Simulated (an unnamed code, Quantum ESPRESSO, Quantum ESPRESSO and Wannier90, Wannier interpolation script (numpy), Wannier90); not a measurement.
# Spin Hall response of CdAg

How well does CdAg turn a charge current into a spin current?

Method: PBE, plane waves, spinors with spin–orbit coupling; Wannier interpolation, in Quantum ESPRESSO and Wannier90.

Report form: the programs' logs are mostly left out.

## 1. The starting structure

Symmetry: Cmmm, No. 65, orthorhombic system. Conventional cell: a = 3.361 Å, b = 4.799 Å, c = 4.693 Å, α = 90.00°, β = 90.00°, γ = 90.00°. Cd has 4 Ag at 2.89 Å and 4 Cd at 2.93 Å nearest. Nearest to Ag lie 4 Cd at 2.89 Å and 4 Ag at 2.93 Å. Farther neighbours are not listed.

The cell is taken from the Materials Project. The cell comes from a database of computed structures and need not be a phase that has been made.

## 2. SCF on spinors

A spin Hall current needs spin–orbit coupling here, so the states are spinors from the start. The run fixes the density and the energy scale for the windows of the Wannier step.

Contents of scf.in:

```
&control
  calculation = 'scf', prefix = 'w', outdir = './tmp', pseudo_dir = './pseudo'
/
&system
  ibrav = 0, nat = 2, ntyp = 2
  ecutwfc = 87
  occupations = 'smearing', smearing = 'fd', degauss = 0.003675
  nbnd = 55
  noncolin = .true., lspinorb = .true.
/
&electrons
  conv_thr = 1e-09, mixing_beta = 0.4, mixing_mode = 'plain', electron_maxstep = 100
/
CELL_PARAMETERS angstrom
 1.68062160 -2.39927887 0.00000000
 1.68062160 2.39927887 0.00000000
 0.00000000 0.00000000 4.69335226
ATOMIC_SPECIES
 Cd 1.0 Cd.upf
 Ag 1.0 Ag.upf
ATOMIC_POSITIONS crystal
 Cd 0.50000000 0.50000000 0.50000000
 Ag 0.00000000 0.00000000 0.00000000
K_POINTS automatic
 8 8 5 0 0 0
```

Command:

```sh
OMP_NUM_THREADS=1 mpirun -n 4 pw.x -nk 4 -in scf.in > scf.out
```

Run time: 62 s. Hardware: 4 MPI ranks of Intel Xeon Platinum 8375C at 2.90GHz (Ice Lake), shared host; 4.1 min of CPU time.

Numbers from this step:

```yaml
fermi_energy: 16.67 eV
```

The run, held to time reversal, converged; its Fermi energy lies at 16.67 eV on this program's zero.

## 3. Reference path

A path that lies mostly off the mesh serves as the test of the interpolation.

Contents of bands.in:

```
&control
  calculation = 'bands', prefix = 'w', outdir = './tmp', pseudo_dir = './pseudo', verbosity = 'low'
/
&system
  ibrav = 0, nat = 2, ntyp = 2
  ecutwfc = 87
  occupations = 'smearing', smearing = 'fd', degauss = 0.003675
  nbnd = 55
  noncolin = .true., lspinorb = .true.
/
&electrons
  conv_thr = 1e-09, mixing_beta = 0.4, mixing_mode = 'plain', electron_maxstep = 100, diago_full_acc = .true.
/
CELL_PARAMETERS angstrom
 1.68062160 -2.39927887 0.00000000
 1.68062160 2.39927887 0.00000000
 0.00000000 0.00000000 4.69335226
ATOMIC_SPECIES
 Cd 1.0 Cd.upf
 Ag 1.0 Ag.upf
ATOMIC_POSITIONS crystal
 Cd 0.50000000 0.50000000 0.50000000
 Ag 0.00000000 0.00000000 0.00000000
K_POINTS crystal_b
6
 0.00000000 0.00000000 0.00000000 10
 -0.50000000 0.50000000 0.00000000 10
 -0.37266437 0.62733563 0.00000000 10
 0.37266437 0.37266437 0.00000000 10
 0.00000000 0.00000000 0.00000000 10
 0.00000000 0.00000000 0.50000000 10
```

Command:

```sh
OMP_NUM_THREADS=1 mpirun -n 4 pw.x -nk 4 -in bands.in > bands.out
```

The job ended after 39 s (4 MPI ranks).

## 4. States on the Wannier mesh

This interface needs every point of a uniform mesh, without symmetry, and many empty states for the outer window.

Contents of nscf.in:

```
&control
  calculation = 'nscf', prefix = 'w', outdir = './tmp', pseudo_dir = './pseudo', verbosity = 'low'
/
&system
  ibrav = 0, nat = 2, ntyp = 2
  ecutwfc = 87
  occupations = 'smearing', smearing = 'fd', degauss = 0.003675
  nbnd = 90
  noncolin = .true., lspinorb = .true.
  nosym = .true., noinv = .true.
/
&electrons
  conv_thr = 1e-09, mixing_beta = 0.4, mixing_mode = 'plain', electron_maxstep = 100, diago_full_acc = .true.
/
CELL_PARAMETERS angstrom
 1.68062160 -2.39927887 0.00000000
 1.68062160 2.39927887 0.00000000
 0.00000000 0.00000000 4.69335226
ATOMIC_SPECIES
 Cd 1.0 Cd.upf
 Ag 1.0 Ag.upf
ATOMIC_POSITIONS crystal
 Cd 0.50000000 0.50000000 0.50000000
 Ag 0.00000000 0.00000000 0.00000000
K_POINTS crystal
75
 0.0000000000 0.0000000000 0.0000000000 0.01333333
 0.0000000000 0.0000000000 0.3333333333 0.01333333
 0.0000000000 0.0000000000 0.6666666667 0.01333333
 ... (the rest of the uniform mesh)
```

Command:

```sh
OMP_NUM_THREADS=1 mpirun -n 4 pw.x -nk 4 -in nscf.in > nscf.out
```

Run time: 2.4 min. Hardware: 4 MPI ranks.

## 5. Overlaps, projections and spin matrices

Overlaps between neighbouring points give spreads and the position operator; the spin matrices serve the spin current.

Contents of pw2wan.in:

```
&inputpp
  outdir = './tmp', prefix = 'w', seedname = 'w'
  write_mmn = .true., write_amn = .true., write_spn = .true., spn_formatted = .true.
/
```

Command:

```sh
OMP_NUM_THREADS=1 mpirun -n 4 pw2wannier90.x -in pw2wan.in > pw2wannier90.out
```

Run time: 32 s. Hardware: 4 MPI ranks; 2.1 min of CPU time.

## 6. Wannier90

Wannier90 first disentangles the subspace, then fixes the gauge.

Contents of w.win:

```
num_wann = 36
num_bands = 74
exclude_bands = 1-16
dis_win_max = 50.89
dis_froz_max = 19.67
dis_num_iter = 200
dis_conv_tol = 1e-7
dis_mix_ratio = 0.8
num_iter = 200
conv_tol = 1e-6
conv_window = 4
num_print_cycles = 50
guiding_centres = true
spinors = true
spn_formatted = true
write_u_matrices = true
begin projections
f=0.500000,0.500000,0.500000:s;p;d
f=0.000000,0.000000,0.000000:s;p;d
end projections
begin unit_cell_cart
ang
 1.68062160 -2.39927887 0.00000000
 1.68062160 2.39927887 0.00000000
 0.00000000 0.00000000 4.69335226
end unit_cell_cart
begin atoms_frac
Cd 0.50000000 0.50000000 0.50000000
Ag 0.00000000 0.00000000 0.00000000
end atoms_frac
mp_grid = 5 5 3
begin kpoints
 0.0000000000 0.0000000000 0.0000000000
 0.0000000000 0.0000000000 0.3333333333
 0.0000000000 0.0000000000 0.6666666667
 ... (the rest of the uniform mesh)
end kpoints
```

Command:

```sh
OMP_NUM_THREADS=1 mpirun -n 4 wannier90.x w > wannier90.out
```

Numbers from this step:

```yaml
gauge_invariant_spread: 25.72 Å²
diagonal_spread: 0.01064 Å²
off_diagonal_spread: 6.768 Å²
total_spread: 32.49 Å²
```

## 7. Check of the interpolation

Before any sum the model is held against the path.

Contents of w.win:

```
(the same file with)
geninterp = true
```

Command:

```sh
OMP_NUM_THREADS=1 postw90.x w > geninterp.out
```

Wannier model against the run's bands. Electronic bands along the path, in eV, zero at the Fermi level; # counts the bands kept:

| point | #11 | #12 | #13 | #14 | #15 | #16 | #17 | #18 |
| --- | --- | --- | --- | --- | --- | --- | --- | --- |
| Γ | -4.03 | -4.03 | -1.48 | -1.48 | 1.56 | 1.56 | 11.98 | 11.98 |
| halfway | -4.34 | -4.34 | 1.42 | 1.42 | 2.40 | 2.41 | 8.50 | 8.50 |
| Y | -1.73 | -1.72 | 1.20 | 1.20 | 5.01 | 5.01 | 5.65 | 5.65 |
| halfway | -1.18 | -1.17 | 1.15 | 1.15 | 3.15 | 3.15 | 5.98 | 5.98 |
| C0 | 0.04 | 0.04 | 0.20 | 0.20 | 1.42 | 1.42 | 7.45 | 7.45 |
| halfway | -2.68 | -2.68 | -1.40 | -1.40 | 5.53 | 5.55 | 6.08 | 6.09 |
| Σ0 | 0.04 | 0.04 | 0.20 | 0.20 | 1.42 | 1.42 | 7.45 | 7.45 |
| halfway | -3.95 | -3.95 | 2.00 | 2.00 | 2.50 | 2.51 | 5.91 | 5.91 |
| Γ | -4.03 | -4.03 | -1.48 | -1.48 | 1.56 | 1.56 | 11.98 | 11.98 |
| halfway | -4.08 | -4.08 | -3.77 | -3.73 | 5.52 | 5.54 | 12.98 | 12.98 |
| Z | -4.36 | -4.35 | -4.11 | -4.10 | 11.11 | 11.19 | 11.29 | 11.40 |

The same for DFT:

| point | #11 | #12 | #13 | #14 | #15 | #16 | #17 | #18 |
| --- | --- | --- | --- | --- | --- | --- | --- | --- |
| Γ | -4.03 | -4.03 | -1.48 | -1.48 | 1.56 | 1.56 | 11.03 | 11.03 |
| Y | -1.81 | -1.81 | 1.02 | 1.02 | 4.30 | 4.30 | 4.88 | 4.88 |
| C0 | 0.06 | 0.06 | 0.24 | 0.24 | 1.44 | 1.44 | 6.21 | 6.21 |
| Σ0 | 0.06 | 0.06 | 0.24 | 0.24 | 1.44 | 1.44 | 6.21 | 6.21 |
| Γ | -4.03 | -4.03 | -1.48 | -1.48 | 1.56 | 1.56 | 11.03 | 11.03 |
| Z | -4.36 | -4.36 | -4.10 | -4.10 | 9.37 | 9.37 | 9.72 | 9.72 |

Read from the output:

| Item | Value |
| --- | --- |
| miss along the path near the Fermi energy, r.m.s. | 0.0668 eV |
| miss along the path near the Fermi energy, largest | 0.1841 eV |

## 8. Interpolation on dense meshes

Now the model is summed over the zone. Several meshes show the convergence; the finer ones use the symmetry of the state to skip equivalent points.

A script takes Wannier90's subspace and gauge as they are, with no iterations of its own, and reads the exact spin matrices. Pairs of states closer than 0.02 eV are damped in the spin and orbital sums (the key broadening serves the optics alone). Meshes are rounded to multiples of the Wannier mesh, and the results are averaged over the point group, which imposes its zeros and equalities. 

Contents of berry.in:

```
seed = w
model = wannier90
reduce_mesh = true
fermi_energy = 16.66979
temperature = 300
threads = 4
electrons = 23
meshes = 25 25 15  50 50 30  75 75 45
outer_window = 6.39 50.89
frozen_window = 6.39 19.67
broadening = 0.1
```

Command:

```sh
python berry.py berry.in
```

Elapsed: 54 s, on 4 threads; peak memory 0.41 GiB.

The model misses the run's bands near the Fermi energy by more than 50 meV r.m.s. or 400 meV, so its sums are not taken as properties.

Read from the output:

- least singular value of the projections: 0.2542
- miss along the path near the Fermi energy, r.m.s.: 0.0668 eV
- miss along the path near the Fermi energy, largest: 0.1841 eV

## 9. Spin Hall conductivity by postw90

postw90 gives one component by its own formula, as a check of size and sign.

Contents of w.win:

```
(the same file with)
berry = true
berry_task = shc
shc_method = qiao
berry_kmesh = 20 20 12
shc_alpha = 3
shc_beta = 1
shc_gamma = 2
kubo_adpt_smr = false
kubo_smr_fixed_en_width = 0.1
fermi_energy_min = 15.6698
fermi_energy_max = 17.6698
fermi_energy_step = 0.1
```

Command:

```sh
OMP_NUM_THREADS=1 mpirun -n 4 postw90.x w > shc.out
```

T = 0 K, mesh [20, 20, 12]. The spin Hall conductivity, y:zx by shift of the Fermi energy, zero at the Fermi energy typed for the model:

| shift of the Fermi energy (eV) | spin Hall conductivity, y:zx ((hbar/e) S/cm) |
| --- | --- |
| -1.000 | 123 |
| -0.900 | 58.3 |
| -0.800 | 49.4 |
| -0.700 | 42.4 |
| -0.600 | 43.6 |
| -0.500 | 42.8 |
| -0.400 | 45.1 |
| -0.300 | 30 |
| -0.200 | 27.8 |
| -0.100 | 59.1 |
| 0.000 | 80.3 |
| 0.100 | 3.2 |
| 0.200 | -0.5 |
| 0.300 | 49.8 |
| 0.400 | 39 |
| 0.500 | -16.9 |
| 0.600 | -29 |
| 0.700 | -55.6 |
| 0.800 | -55.6 |
| 0.900 | -67.9 |
| 1.000 | -72 |

The scan is centred on the Fermi energy typed for the model. At zero temperature and on this coarse mesh it is a rough check.

## 10. Outcome

```yaml
hall_conductivities: none obtained
```

What this shows: No Hall value is taken from this chain: the model missed its limits, as told above.

[Logs and program files are shortened in this print: banners, set-up blocks, solver, clock and traceback lines can be left out without a mark of their own.]

[Logs are printed without paths, hosts, clocks, repeated set-up lines and the standing remarks that a program may print on its own settings, such as how far it seeks lower states.]

[Hosts, paths, dates, database ids (printed as entryN), source tags and the programs' standing remarks are cut or masked in the printed files.]

[Where a cell is said to come from a database of computed structures, the database is the Materials Project.]

[Lattice constants of own cells that a recipe calls measured were typed without a cited source.]

[This study's Quantum ESPRESSO runs used version 7.5.]
